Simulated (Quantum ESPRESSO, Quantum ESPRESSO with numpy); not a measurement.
# BeSe: deformation potentials from strained cells

What does a small strain do to the gap and valleys of BeSe? The cell was relaxed beforehand at this level; its volume lies 0.9 % over that of the starting entry.

Method: DFT LDA, scalar-relativistic, plane waves, GBRV ultrasoft pseudopotentials, in Quantum ESPRESSO 7.5.

Report form: the programs' logs are mostly left out.

The database entry behind the starting cell differs from later determinations by our own check (about 1.3 % short), so it need not match the best structure at ambient conditions.

**1. Set-up**

The structure is cubic, space group F-43m (No. 216). The conventional cell has a = 5.085 Å, b = 5.085 Å, c = 5.085 Å, α = 90.00°, β = 90.00°, γ = 90.00°. Be has 4 Se at 2.20 Å nearest. Nearest to Se lie 4 Be at 2.20 Å. Farther neighbours and most contacts between anions are not listed.

**2. Ground state**

The self-consistent density of the unstrained cell, on which its band runs build.

The input, scf.in:

```
&control
   calculation = 'scf'
   prefix = 'x'
   outdir = './tmp'
   pseudo_dir = './pseudo'
   tprnfor = .true.
   tstress = .true.
/
&system
   ibrav = 0
   nat = 2
   ntyp = 2
   ecutwfc = 45.0
   ecutrho = 270.0
   occupations = 'fixed'
   nbnd = 7
/
&electrons
   conv_thr = 1.0d-12
   mixing_beta = 0.7
   electron_maxstep = 100
/
ATOMIC_SPECIES
 Be      9.0122  Be.upf
 Se     78.9710  Se.upf
CELL_PARAMETERS angstrom
     0.000000000    2.542290231    2.542290231
     2.542290231    0.000000000    2.542290231
     2.542290231    2.542290231    0.000000000
ATOMIC_POSITIONS crystal
 Be     0.000000000   0.000000000   0.000000000
 Se     0.250000000   0.250000000   0.250000000
K_POINTS automatic
 8 8 8 0 0 0
```

Command:

```console
OMP_NUM_THREADS=1 mpirun -n 4 pw.x -nk 4 -in scf.in > scf.out
```

It took 2.5 s on 4 MPI ranks of Arm Neoverse V2, shared host; peak memory 0.08 GiB.

This step gave:

- free energy: -970.1240 eV
- energy per atom: -485.0620 eV
- volume per atom: 16.43 Å³
- pressure: 0.004 GPa
- gap on the ground-state mesh: 2.392 eV

At this level the gap is 2.39 eV on the k-mesh of the self-consistent run, which can miss the band edges.

**3. Curvature at the band edges**

Central differences along 13 directions give the curvature at each extremum. Two step lengths are used, which the caption names.

The input, bands.in:

```
&control
  verbosity = 'high'
   calculation = 'bands'
   prefix = 'x'
   outdir = './tmp'
   pseudo_dir = './pseudo'
/
&system
  nbnd = 13
   ibrav = 0
   nat = 2
   ntyp = 2
   ecutwfc = 45.0
   ecutrho = 270.0
   occupations = 'fixed'
/
&electrons
  diago_full_acc = .true.
  diago_thr_init = 1.0d-9
   conv_thr = 1.0d-12
   mixing_beta = 0.7
   electron_maxstep = 100
/
ATOMIC_SPECIES
 Be      9.0122  Be.upf
 Se     78.9710  Se.upf
CELL_PARAMETERS angstrom
     0.000000000    2.542290231    2.542290231
     2.542290231    0.000000000    2.542290231
     2.542290231    2.542290231    0.000000000
ATOMIC_POSITIONS crystal
 Be     0.000000000   0.000000000   0.000000000
 Se     0.250000000   0.250000000   0.250000000
K_POINTS crystal
 106
   0.000000000 -0.500000000 -0.500000000 1
   0.000000000 -0.483815278 -0.483815278 1
   0.016184722 -0.500000000 -0.483815278 1
   0.016184722 -0.483815278 -0.500000000 1
   0.011444327 -0.488555673 -0.477111346 1
  -0.011444327 -0.488555673 -0.500000000 1
   0.011444327 -0.477111346 -0.488555673 1
  -0.011444327 -0.500000000 -0.488555673 1
      [... 98 more points cut here ...]
```

Command:

```console
OMP_NUM_THREADS=1 mpirun -n 4 pw.x -nk 4 -in bands.in > bands.out
```

Wall time 7.8 s (4 MPI ranks); peak memory 0.09 GiB; 31 s of CPU time.

Numbers from this step:

```yaml
gap: 2.392 eV
least_direct_gap_at_the_extrema: 4.423 eV
```

Principal masses from central differences at 0.008 and 0.03 1/Å; none where several bands meet, where no mass tensor could be fitted or where the gap at the point is too small for a parabola; 0.04 and 0.08 1/Å away from Γ, extrapolated to zero step, since the plane-wave count jumps with k. Band extrema:

```csv
band,point,k1,k2,k3,valleys in the zone,degeneracy,E - E_VBM (eV),direct gap there (eV),m1 (m_e),m2 (m_e),m3 (m_e),DOS mass of one valley (m_e),conductivity mass (m_e),non-parabolicity (1/eV)
conduction,X,0,-0.5,-0.5,3,1,2.392,5.188,0.257,0.257,0.832,0.38,0.334,-
valence,Γ,0,0,0,1,3,0,4.423,-,-,-,-,-,-
```

The refined gap is 2.392 eV, within a few meV of the value on the ground-state mesh. The valence top is threefold here, which spin–orbit coupling would split.

**4. Ground state of the strained cell: uniform, +1 %**

Uniform scaling of the cell gives the volume potentials and the stiffness against it.

The cell differs from the one that the last finished run ended in (a 3.595 → 3.631 Å, b 3.595 → 3.631 Å, c 3.595 → 3.631 Å).

scf.in, as its differences from that of step 2:

```diff
@@ -18,3 +18,3 @@
 &electrons
-   conv_thr = 1.0d-12
+   conv_thr = 1.0d-10
    mixing_beta = 0.7
@@ -26,5 +26,5 @@
 CELL_PARAMETERS angstrom
-     0.000000000    2.542290231    2.542290231
-     2.542290231    0.000000000    2.542290231
-     2.542290231    2.542290231    0.000000000
+     0.000000000    2.567713133    2.567713133
+     2.567713133    0.000000000    2.567713133
+     2.567713133    2.567713133    0.000000000
 ATOMIC_POSITIONS crystal
@@ -33,2 +33,2 @@
 K_POINTS automatic
- 8 8 8 0 0 0
+ 6 6 6 0 0 0
```

Command:

```console
OMP_NUM_THREADS=1 mpirun -n 4 pw.x -nk 4 -in scf.in > scf.out
```

Wall time 1.8 s (4 MPI ranks); peak memory 0.25 GiB.

A gap read on the k-mesh alone can miss the band edges.

**5. Strained cell: uniform, +1 %**

The levels at the band extrema in this cell.

The input, bands.in:

```
&control
  verbosity = 'high'
   calculation = 'bands'
   prefix = 'x'
   outdir = './tmp'
   pseudo_dir = './pseudo'
/
&system
  nbnd = 13
   ibrav = 0
   nat = 2
   ntyp = 2
   ecutwfc = 45.0
   ecutrho = 270.0
   occupations = 'fixed'
/
&electrons
  diago_full_acc = .true.
  diago_thr_init = 1.0d-9
   conv_thr = 1.0d-10
   mixing_beta = 0.7
   electron_maxstep = 100
/
ATOMIC_SPECIES
 Be      9.0122  Be.upf
 Se     78.9710  Se.upf
CELL_PARAMETERS angstrom
     0.000000000    2.567713133    2.567713133
     2.567713133    0.000000000    2.567713133
     2.567713133    2.567713133    0.000000000
ATOMIC_POSITIONS crystal
 Be     0.000000000   0.000000000   0.000000000
 Se     0.250000000   0.250000000   0.250000000
K_POINTS crystal
 4
   0.000000000  0.500000000  0.500000000 1
   0.500000000  0.000000000  0.500000000 1
   0.500000000  0.500000000  0.000000000 1
   0.000000000  0.000000000  0.000000000 1
```

Command:

```console
OMP_NUM_THREADS=1 mpirun -n 4 pw.x -nk 4 -in bands.in > bands.out
```

Wall time 1.1 s (4 MPI ranks); peak memory 0.25 GiB; 4.2 s of CPU time.

From the highest filled level of the list; bands 1 to 5 are filled. Levels at the listed points:

```
 k1   k2   k3  band 3 (eV)  band 4 (eV)  band 5 (eV)  band 6 (eV)  band 7 (eV)  band 8 (eV)
  0  0.5  0.5        -5.09       -2.688       -2.688        2.454        4.154        11.62
0.5    0  0.5        -5.09       -2.688       -2.688        2.454        4.154        11.62
0.5  0.5    0        -5.09       -2.688       -2.688        2.454        4.154        11.62
  0    0    0            0            0            0        4.201        4.946        4.946
```

**6. Ground state of the strained cell: uniform, -1 %**

The opposite sign, so that central differences cancel the even orders.

The cell differs from the one that the last finished run ended in (a 3.631 → 3.559 Å, b 3.631 → 3.559 Å, c 3.631 → 3.559 Å).

scf.in, as its differences from that of step 4:

```diff
@@ -26,5 +26,5 @@
 CELL_PARAMETERS angstrom
-     0.000000000    2.567713133    2.567713133
-     2.567713133    0.000000000    2.567713133
-     2.567713133    2.567713133    0.000000000
+     0.000000000    2.516867329    2.516867329
+     2.516867329    0.000000000    2.516867329
+     2.516867329    2.516867329    0.000000000
 ATOMIC_POSITIONS crystal
```

Command:

```console
OMP_NUM_THREADS=1 mpirun -n 4 pw.x -nk 4 -in scf.in > scf.out
```

Run time: 1.8 s. Hardware: 4 MPI ranks; peak memory 0.25 GiB.

The run ends at a pressure of 2.74 GPa.

**7. Strained cell: uniform, -1 %**

bands.in, as its differences from that of step 5:

```diff
@@ -27,5 +27,5 @@
 CELL_PARAMETERS angstrom
-     0.000000000    2.567713133    2.567713133
-     2.567713133    0.000000000    2.567713133
-     2.567713133    2.567713133    0.000000000
+     0.000000000    2.516867329    2.516867329
+     2.516867329    0.000000000    2.516867329
+     2.516867329    2.516867329    0.000000000
 ATOMIC_POSITIONS crystal
```

Command:

```console
OMP_NUM_THREADS=1 mpirun -n 4 pw.x -nk 4 -in bands.in > bands.out
```

Run time: 1.1 s. Hardware: 4 MPI ranks; peak memory 0.25 GiB.

From the highest filled level of the list; bands 1 to 5 are filled. Levels at the listed points:

```
 k1   k2   k3  band 3 (eV)  band 4 (eV)  band 5 (eV)  band 6 (eV)  band 7 (eV)  band 8 (eV)
  0  0.5  0.5       -5.412       -2.911       -2.911        2.321        4.117        12.11
0.5    0  0.5       -5.412       -2.911       -2.911        2.321        4.117        12.11
0.5  0.5    0       -5.412       -2.911       -2.911        2.321        4.117        12.11
  0    0    0            0            0            0        4.652        4.931        4.931
```

**8. Ground state of the strained cell: along z, +1 %**

A stretch along z lowers the symmetry: it can split degenerate edges and shift valleys on the z axis against those on x and y.

The cell differs from the one that the last finished run ended in (a 3.559 → 3.613 Å, b 3.559 → 3.613 Å, c 3.559 → 3.595 Å, γ 60.0 → 59.7°).

scf.in, as its differences from that of step 6:

```diff
@@ -26,5 +26,5 @@
 CELL_PARAMETERS angstrom
-     0.000000000    2.516867329    2.516867329
-     2.516867329    0.000000000    2.516867329
-     2.516867329    2.516867329    0.000000000
+     0.000000000    2.542290231    2.567713133
+     2.542290231    0.000000000    2.567713133
+     2.542290231    2.542290231    0.000000000
 ATOMIC_POSITIONS crystal
```

Command:

```console
OMP_NUM_THREADS=1 mpirun -n 4 pw.x -nk 4 -in scf.in > scf.out
```

It took 2.4 s on 4 MPI ranks; peak memory 0.25 GiB.

The run ends at a pressure of -0.78 GPa.

**9. Strained cell: along z, +1 %**

bands.in, as its differences from that of step 7:

```diff
@@ -27,5 +27,5 @@
 CELL_PARAMETERS angstrom
-     0.000000000    2.516867329    2.516867329
-     2.516867329    0.000000000    2.516867329
-     2.516867329    2.516867329    0.000000000
+     0.000000000    2.542290231    2.567713133
+     2.542290231    0.000000000    2.567713133
+     2.542290231    2.542290231    0.000000000
 ATOMIC_POSITIONS crystal
```

Command:

```console
OMP_NUM_THREADS=1 mpirun -n 4 pw.x -nk 4 -in bands.in > bands.out
```

Wall time 1.1 s (4 MPI ranks); peak memory 0.25 GiB; 4.1 s of CPU time.

From the highest filled level of the list; bands 1 to 5 are filled. Levels at the listed points:

```
 k1   k2   k3  band 3 (eV)  band 4 (eV)  band 5 (eV)  band 6 (eV)  band 7 (eV)  band 8 (eV)
  0  0.5  0.5       -5.191       -2.812       -2.796        2.369        4.093        11.76
0.5    0  0.5       -5.191       -2.812       -2.796        2.369        4.093        11.76
0.5  0.5    0       -5.257       -2.727       -2.727         2.44        4.189        11.75
  0    0    0      -0.0562            0            0        4.328        4.918        4.918
```

**10. Ground state of the strained cell: along z, -1 %**

The cell differs from the one that the last finished run ended in (a 3.613 → 3.577 Å, b 3.613 → 3.577 Å, α 60.2 → 59.8°, β 60.2 → 59.8°, γ 59.7 → 60.3°).

scf.in, as its differences from that of step 8:

```diff
@@ -26,4 +26,4 @@
 CELL_PARAMETERS angstrom
-     0.000000000    2.542290231    2.567713133
-     2.542290231    0.000000000    2.567713133
+     0.000000000    2.542290231    2.516867329
+     2.542290231    0.000000000    2.516867329
      2.542290231    2.542290231    0.000000000
```

Command:

```console
OMP_NUM_THREADS=1 mpirun -n 4 pw.x -nk 4 -in scf.in > scf.out
```

Elapsed: 2.6 s, on 4 MPI ranks; peak memory 0.25 GiB; 9.9 s of CPU time.

The run ends at a pressure of 0.91 GPa.

**11. Strained cell: along z, -1 %**

bands.in, as its differences from that of step 9:

```diff
@@ -27,4 +27,4 @@
 CELL_PARAMETERS angstrom
-     0.000000000    2.542290231    2.567713133
-     2.542290231    0.000000000    2.567713133
+     0.000000000    2.542290231    2.516867329
+     2.542290231    0.000000000    2.516867329
      2.542290231    2.542290231    0.000000000
```

Command:

```console
OMP_NUM_THREADS=1 mpirun -n 4 pw.x -nk 4 -in bands.in > bands.out
```

Wall time 1.1 s (4 MPI ranks); peak memory 0.25 GiB.

From the highest filled level of the list; bands 1 to 5 are filled. Levels at the listed points:

| k1 | k2 | k3 | band 3 (eV) | band 4 (eV) | band 5 (eV) | band 6 (eV) | band 7 (eV) | band 8 (eV) |
| --- | --- | --- | --- | --- | --- | --- | --- | --- |
| 0 | 0.5 | 0.5 | -5.362 | -2.853 | -2.836 | 2.355 | 4.127 | 11.9 |
| 0.5 | 0 | 0.5 | -5.362 | -2.853 | -2.836 | 2.355 | 4.127 | 11.9 |
| 0.5 | 0.5 | 0 | -5.294 | -2.925 | -2.925 | 2.282 | 4.029 | 11.92 |
| 0 | 0 | 0 | -0.0557 | -0.0557 | 0 | 4.46 | 4.888 | 4.908 |

**12. Ground state of the strained cell: shear along [111], +1 %**

A shear along [111] gives the trigonal potential and C44. The ions follow it, since the sublattices can shift against each other.

The cell differs from the one that the last finished run ended in (a 3.577 → 3.632 Å, b 3.577 → 3.632 Å, c 3.595 → 3.632 Å, α 59.8 → 58.7°, β 59.8 → 58.7°, γ 60.3 → 58.7°).

The input, relax.in:

```
&control
   calculation = 'relax'
   prefix = 'x'
   outdir = './tmp'
   pseudo_dir = './pseudo'
   tprnfor = .true.
   tstress = .true.
   forc_conv_thr = 1.5d-04
   etot_conv_thr = 1.0d-06
   nstep = 40
/
&system
   ibrav = 0
   nat = 2
   ntyp = 2
   ecutwfc = 45.0
   ecutrho = 270.0
   occupations = 'fixed'
   nbnd = 7
/
&electrons
   conv_thr = 1.0d-10
   mixing_beta = 0.7
   electron_maxstep = 100
/
&ions
/
ATOMIC_SPECIES
 Be      9.0122  Be.upf
 Se     78.9710  Se.upf
CELL_PARAMETERS angstrom
     0.050845805    2.567713133    2.567713133
     2.567713133    0.050845805    2.567713133
     2.567713133    2.567713133    0.050845805
ATOMIC_POSITIONS crystal
 Be     0.000000000   0.000000000   0.000000000
 Se     0.250000000   0.250000000   0.250000000
K_POINTS automatic
 6 6 6 0 0 0
```

Command:

```console
OMP_NUM_THREADS=1 mpirun -n 4 pw.x -nk 4 -in relax.in > relax.out
```

Elapsed: 6.2 s, on 4 MPI ranks; peak memory 0.25 GiB; 25 s of CPU time.

The relaxation ends 0.8 meV an atom lower, with a largest force of 3.1e-5 eV/Å.

**13. Strained cell: shear along [111], +1 %**

bands.in, as its differences from that of step 11:

```diff
@@ -27,8 +27,8 @@
 CELL_PARAMETERS angstrom
-     0.000000000    2.542290231    2.516867329
-     2.542290231    0.000000000    2.516867329
-     2.542290231    2.542290231    0.000000000
+     0.050845805    2.567713133    2.567713133
+     2.567713133    0.050845805    2.567713133
+     2.567713133    2.567713133    0.050845805
 ATOMIC_POSITIONS crystal
- Be     0.000000000   0.000000000   0.000000000
- Se     0.250000000   0.250000000   0.250000000
+ Be     0.001126864   0.001126864   0.001126864
+ Se     0.248873136   0.248873136   0.248873136
 K_POINTS crystal
```

Command:

```console
OMP_NUM_THREADS=1 mpirun -n 4 pw.x -nk 4 -in bands.in > bands.out
```

It took 1.1 s on 4 MPI ranks; peak memory 0.25 GiB.

From the highest filled level of the list; bands 1 to 5 are filled. Levels at the listed points:

```csv
k1,k2,k3,band 3 (eV),band 4 (eV),band 5 (eV),band 6 (eV),band 7 (eV),band 8 (eV)
0,0.5,0.5,-5.338,-3.006,-2.754,2.289,4.066,11.7
0.5,0,0.5,-5.338,-3.006,-2.754,2.289,4.066,11.7
0.5,0.5,0,-5.338,-3.006,-2.754,2.289,4.066,11.7
0,0,0,-0.2578,0,0,4.144,4.814,4.977
```

**14. Ground state of the strained cell: shear along [111], -1 %**

The cell differs from the one that the last finished run ended in (a 3.632 → 3.560 Å, b 3.632 → 3.560 Å, c 3.632 → 3.560 Å, α 58.7 → 61.3°, β 58.7 → 61.3°, γ 58.7 → 61.3°).

relax.in, as its differences from that of step 12:

```diff
@@ -31,5 +31,5 @@
 CELL_PARAMETERS angstrom
-     0.050845805    2.567713133    2.567713133
-     2.567713133    0.050845805    2.567713133
-     2.567713133    2.567713133    0.050845805
+    -0.050845805    2.516867329    2.516867329
+     2.516867329   -0.050845805    2.516867329
+     2.516867329    2.516867329   -0.050845805
 ATOMIC_POSITIONS crystal
```

Command:

```console
OMP_NUM_THREADS=1 mpirun -n 4 pw.x -nk 4 -in relax.in > relax.out
```

Run time: 6.1 s. Hardware: 4 MPI ranks; peak memory 0.25 GiB.

The relaxation ends 1.1 meV an atom lower, with a largest force of 2.2e-5 eV/Å.

**15. Strained cell: shear along [111], -1 %**

bands.in, as its differences from that of step 13:

```diff
@@ -27,8 +27,8 @@
 CELL_PARAMETERS angstrom
-     0.050845805    2.567713133    2.567713133
-     2.567713133    0.050845805    2.567713133
-     2.567713133    2.567713133    0.050845805
+    -0.050845805    2.516867329    2.516867329
+     2.516867329   -0.050845805    2.516867329
+     2.516867329    2.516867329   -0.050845805
 ATOMIC_POSITIONS crystal
- Be     0.001126864   0.001126864   0.001126864
- Se     0.248873136   0.248873136   0.248873136
+ Be    -0.001302081  -0.001302081  -0.001302081
+ Se     0.251302081   0.251302081   0.251302081
 K_POINTS crystal
```

Command:

```console
OMP_NUM_THREADS=1 mpirun -n 4 pw.x -nk 4 -in bands.in > bands.out
```

Wall time 1.2 s (4 MPI ranks); peak memory 0.25 GiB; 4.4 s of CPU time.

From the highest filled level of the list; bands 1 to 5 are filled. Levels at the listed points:

```
 k1   k2   k3  band 3 (eV)  band 4 (eV)  band 5 (eV)  band 6 (eV)  band 7 (eV)  band 8 (eV)
  0  0.5  0.5       -5.412       -3.088       -2.821        2.213        3.993        11.59
0.5    0  0.5       -5.412       -3.088       -2.821        2.213        3.993        11.59
0.5  0.5    0       -5.412       -3.088       -2.821        2.213        3.993        11.59
  0    0    0      -0.2408      -0.2408            0        4.157        4.662        4.662
```

**16. Deformation potentials**

Levels of different cells share no zero. Differences between bands need none; single edges are taken against the potential at the nuclei and a deep semicore band.

This step: DFT LDA, scalar-relativistic, plane waves, GBRV ultrasoft pseudopotentials (Quantum ESPRESSO with numpy post-processing).

Numbers from this step:

| Quantity | Value |
| --- | --- |
| bulk modulus | 84.4 GPa |
| conduction volume potential | 4.543 eV, from the deepest semicore band |
| valence volume potential | 2.327 eV, from the deepest semicore band |
| C11 | 138.5 GPa |
| C12 | 57 GPa |
| C44 | 70.7 GPa |
| shear deformation potential b | -1.865 eV (Bir-Pikus, valence band at Γ) |
| shear deformation potential d | -4.798 eV (Bir-Pikus, valence band at Γ) |
| Ξu of the X valleys | 7.204 eV, Herring-Vogt Xi_u of that conduction valley |
| effective acoustic potentials | 6.66, 6.85 eV, electrons and holes, as the scattering model takes them: the volume part, with a shear part where a uniaxial potential or b and d were obtained; below cubic symmetry the r.m.s. over the strain directions that were run, each counted once |
| volume deformation potential of the gap | 2.216 eV, dE_gap/dlnV |
| pressure coefficient of the gap | -26.3 meV/GPa |

Central differences at +-0.01; hydro per unit volume strain; trig: xy = yz = xz; mean over a degenerate set; potential at the nuclei: smooth potential under a Gaussian of 0.2 Å, mean over atoms; neither reference gives absolute potentials. Deformation, by row:

| strain | band | point | kx (Å⁻¹) | ky (Å⁻¹) | kz (Å⁻¹) | dE/d(strain), from the electrostatic potential at the nuclei (eV) | the same from the deepest semicore band (eV) | lowest branch less the mean (eV) | highest branch less the mean (eV) |
| --- | --- | --- | --- | --- | --- | --- | --- | --- | --- |
| hydro | conduction | X | -1.236 | 0 | 0 | 2.963 | 4.543 | - | - |
| hydro | valence | Γ | 0 | 0 | 0 | 0.747 | 2.327 | 0 | 0 |
| zz | conduction | X | -1.236 | 0 | 0 | 0.561 | 2.144 | - | - |
| zz | conduction | X | 0 | 0 | -1.236 | 7.766 | 9.349 | - | - |
| zz | valence | Γ | 0 | 0 | 0 | 0.749 | 2.332 | -3.731 | 1.865 |
| trig | conduction | X | -1.236 | 0 | 0 | 0.047 | 0.043 | - | - |
| trig | valence | Γ | 0 | 0 | 0 | -0.002 | -0.006 | -16.62 | 8.31 |

One per cent more volume, by uniform scaling, moves the gap of 2.39 eV by +22 meV.

**17. What came out**

* bulk modulus: 84.4 GPa
* conduction volume potential: 4.543 eV, from the deepest semicore band
* valence volume potential: 2.327 eV, from the deepest semicore band
* C11: 138.5 GPa
* C12: 57 GPa
* C44: 70.7 GPa
* shear deformation potential b: -1.865 eV (Bir-Pikus, valence band at Γ)
* shear deformation potential d: -4.798 eV (Bir-Pikus, valence band at Γ)
* Ξu of the X valleys: 7.204 eV, Herring-Vogt Xi_u of that conduction valley
* effective acoustic potentials: 6.66, 6.85 eV, electrons and holes, as the scattering model takes them: the volume part, with a shear part where a uniaxial potential or b and d were obtained; below cubic symmetry the r.m.s. over the strain directions that were run, each counted once
* volume deformation potential of the gap: 2.216 eV, dE_gap/dlnV
* pressure coefficient of the gap: -26.3 meV/GPa

**Reading.** The gap changes by 2.22 eV per unit of uniform volume strain, and by -26 meV per GPa of hydrostatic pressure. Uniform shrinking of the cell narrows the gap. A stretch along a cube axis splits the equivalent conduction valleys, which repopulates them and changes the conductivity mass. Differences between bands need no reference. Shifts of a single edge depend on the reference, and neither one used here is absolute. Spin–orbit coupling is left out, which can shift and split bands of the heavier elements.

[Launcher and loader lines and one remark on files are left out of these logs.]

[Logs are printed without paths, hosts, clocks, repeated set-up lines and the standing remarks that a program may print on its own settings, such as how far it seeks lower states.]

[Hosts, paths, dates, database ids (printed as entryN), source tags and the programs' standing remarks are cut or masked in the printed files.]
